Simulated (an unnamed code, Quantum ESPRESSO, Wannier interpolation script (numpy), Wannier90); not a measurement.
# Do two codes agree on the Hall response of ZrTi?, part 2 of 2

The same cell of ZrTi goes through two programs. Which numbers are robust?

unnamed code, and Quantum ESPRESSO with Wannier90; PBE, plane waves, spinors with spin–orbit coupling; Wannier interpolation.

So far. Step 4 (Sums over the zone): On the meshes from coarse to fine the spin Hall component z:xy at 100 K reads -85, -20 and -38 (hbar/e) S/cm. The last step changes it by about 49 %, so the sum is not converged. Step 5 (The state with spin–orbit coupling, Quantum ESPRESSO): The run, held to time reversal, converged; its Fermi energy lies at 13.71 eV on this program's zero.

## Step 9: Interpolation on dense meshes

Level of this step: Wannier interpolation of PBE plane-wave DFT on spinors with spin-orbit coupling, PseudoDojo norm-conserving fully relativistic potentials; rigid bands, intrinsic parts (Wannier interpolation script (numpy)).

The same sums are made on Wannier90's model.

A script takes Wannier90's subspace and gauge as they are, with no iterations of its own, and reads the exact spin matrices. Pairs of states closer than 0.02 eV are damped in the spin and orbital sums (the key broadening serves the optics alone). Meshes are rounded to multiples of the Wannier mesh, and the results are averaged over the point group, which imposes its zeros and equalities. The key l_leaves_out drops the listed p shells from the orbital operator. 

File berry.in:

```
seed = w
model = wannier90
reduce_mesh = true
fermi_energy = 13.70812
temperature = 100
threads = 2
electrons = 8
meshes = 25 25 15  50 50 30  70 70 42
outer_window = 7.73 48.58
frozen_window = 7.73 16.71
l_leaves_out = 2 5  # p shells of the metals
broadening = 0.05
```

Started as:

```
$ python berry.py berry.in
```

Log:

```text
Wannier interpolation of Berry-phase quantities

 bands 74, functions 36, k-points 75 (5 5 3), neighbours 6
 states in the outer window: 66 to 72; frozen: 12 to 18
 subspace: Omega_I = 36.0701 A^2 [...]; least singular value of the projections 5.16e-02; [...]; share on the trial orbitals 0.9708
 total spread 44.0170 A^2
   n      centre (A)                     spread (A^2)
   1    2.2203    2.2202    2.0990     1.4668
   2    1.5560    1.5560    1.0846     1.2926
   3    1.5559    1.5560    3.1131     1.2925
   4    1.5560    1.5560    3.1131     1.2925
   5    1.5560    1.5560    2.0989     1.2295
   6    0.8916    0.8918    2.0989     1.4675
[...]
sums are averaged over 32 operations of the point group (16 with time reversal)
 Fermi level of the model for 8 electrons at 100 K: 13.7050 eV (-3 meV from the typed one)
 model ready after 19 s

 anomalous Hall conductivity at the Fermi level (S/cm)
   mesh            T = 0: yz          zx          xy    |  T: yz          zx          xy       seconds   points summed
   25   25   15          0.0         0.0         0.0  |         0.0         0.0         0.0      21.3      9375
   50   50   30          0.0         0.0         0.0  |         0.0         0.0         0.0      22.2      9450
   70   70   42          0.0         0.0         0.0  |         0.0         0.0         0.0      48.2     21600
 mesh 25 25 15: spin Hall z:xy x:yz y:zx    -117.2     127.4     126.9; orbital    3369.0    3389.6    3256.6; Nernst   0.000   0.000   0.000
 mesh 50 50 30: spin Hall z:xy x:yz y:zx     -34.7     122.4     119.2; orbital    3366.4    3376.5    3304.5; Nernst   0.000   0.000   0.000
 mesh 70 70 42: spin Hall z:xy x:yz y:zx     -53.7     133.4     131.3; orbital    3360.8    3465.6    3294.3; Nernst   0.000   0.000   0.000
 largest part removed by the averaging on the shifted mesh 25 25 15 (noise of model and mesh): ahc 39, shc 44, ohc 283

 at the Fermi level, T = 100 K: states below 7.997, density of states 3.538 /eV a cell
[...]
plasma energies xx yy zz (eV):    5.880    5.880    5.439
[...]
spin Hall conductivity ((hbar/e) S/cm); rows current, columns field
   x         0.0        0.0        0.0
             0.0        0.0      133.4
             0.0     -131.3        0.0
   y         0.0        0.0     -133.4
             0.0        0.0        0.0
           131.3        0.0        0.0
   z         0.0      -53.7        0.0
            53.7        0.0        0.0
             0.0        0.0        0.0
 orbital (atom-centred) Hall conductivity ((hbar/e) S/cm); rows current, columns field
   x         0.0        0.0        0.0
             0.0        0.0     3465.6
             0.0    -3294.3        0.0
   y         0.0        0.0    -3465.6
             0.0        0.0        0.0
          3294.3        0.0        0.0
   z         0.0     3360.8        0.0
         -3360.8        0.0        0.0
             0.0        0.0        0.0
[...]
done after 111 s
```

Elapsed: 1.9 min, on 2 threads of Arm Neoverse V2, shared host; peak memory 2.1 GiB.

The model follows the run's bands within 1.5 eV of the Fermi energy to 20 meV r.m.s. and 93 meV at worst, inside the 50 and 400 meV that were set as limits.

On the meshes from coarse to fine the spin Hall component z:xy at 100 K reads -117, -35 and -54 (hbar/e) S/cm. The last step changes it by about 35 %, so the sum is not converged.

## Step 10: Side by side

Potentials: norm-conserving in the unnamed code, norm-conserving in Quantum ESPRESSO (the same PseudoDojo files). Cutoffs 910 and 775.5 eV, self-consistent meshes 7×7×5 and 9×9×6, smearing 0.05 and 0.05 eV.

```tsv
quantity	unnamed code	Quantum ESPRESSO
spin Hall conductivity ((hbar/e) S/cm)	-38	-54
miss along the path near the Fermi energy, r.m.s. (eV)	0.02725	0.0205
```

The runs together, line z:xy. Spin Hall conductivity, z:xy against shift of the Fermi energy, zero at the neutral filling; values in (hbar/e) S/cm:

```tsv
shift of the Fermi energy (eV)	unnamed code	Quantum ESPRESSO
-1.50	80.3	86.8
-1.35	135	147
-1.20	895	739
-1.05	63.4	59.2
-0.95	28.9	42
-0.80	40.9	82.1
-0.65	69.1	99.8
-0.50	-58.6	-143
-0.35	-50	-95.7
-0.20	45.9	35.7
-0.05	-33.3	-49
0.00	-38.5	-53.7
0.05	-30	-43.6
0.20	-18.9	-38.4
0.35	59.4	64.4
0.50	-64.7	-85.5
0.65	-343	-326
0.80	-378	-401
0.95	-444	-382
1.05	-543	-507
1.20	-517	-460
1.35	-22.3	-31.6
1.50	-169	-126
```

## Step 11: Summary of results

| Property | Result |
| --- | --- |
| spin Hall conductivity, the unnamed code | -38 (hbar/e) S/cm |
| spin Hall conductivity, Quantum ESPRESSO | -54 (hbar/e) S/cm |

In words: The spin Hall conductivities, -38 and -54, differ by 30 % of the larger, which lies inside the last mesh step of the sums (19), so no difference between the programs is shown. In doubt for the unnamed code: the spin Hall value (not converged in the mesh; on the coarsest mesh the averaging over the point group removed a part that isn't small against it). In doubt for Quantum ESPRESSO: the spin Hall value (not converged in the mesh; on the coarsest mesh the averaging over the point group removed a part that isn't small against it). Over the scan the two curves (z:xy) lie furthest apart at a shift of -1.20 eV (895 against 739), which is 17 % of the larger curve's peak; it is a single point of the scan and may be an artefact of the mesh. Both models are summed by one script on like meshes, so this tests the states and the Wannier functions, not the sum. The spin operators differ too: projected for the unnamed code, exact for Quantum ESPRESSO. postw90, at 0 K, on coarse meshes and at the typed Fermi energy, gives a spin Hall component z:xy of -36.6 on 15×15×9; sums at 0 K on such meshes scatter, so these are rough checks. The orbital Hall values in the logs, 3341 and 3361, use the same shells but different trial orbitals. Only the intrinsic part is computed; wherever there are carriers, scattering adds side-jump and skew parts of either sign. The cell comes from a database of computed structures and need not be a phase that has been made.

[Logs and program files are shortened in this print: banners, set-up blocks, solver, clock and traceback lines can be left out without a mark of their own.]

[Logs are printed without paths, hosts, clocks, repeated set-up lines and the standing remarks that a program may print on its own settings, such as how far it seeks lower states.]

[Hosts, paths, dates, database ids (printed as entryN), source tags and the programs' standing remarks are cut or masked in the printed files.]

[Where a cell is said to come from a database of computed structures, the database is the Materials Project.]

[Lattice constants of own cells that a recipe calls measured were typed without a cited source.]

[This study's Quantum ESPRESSO runs used version 7.5.]
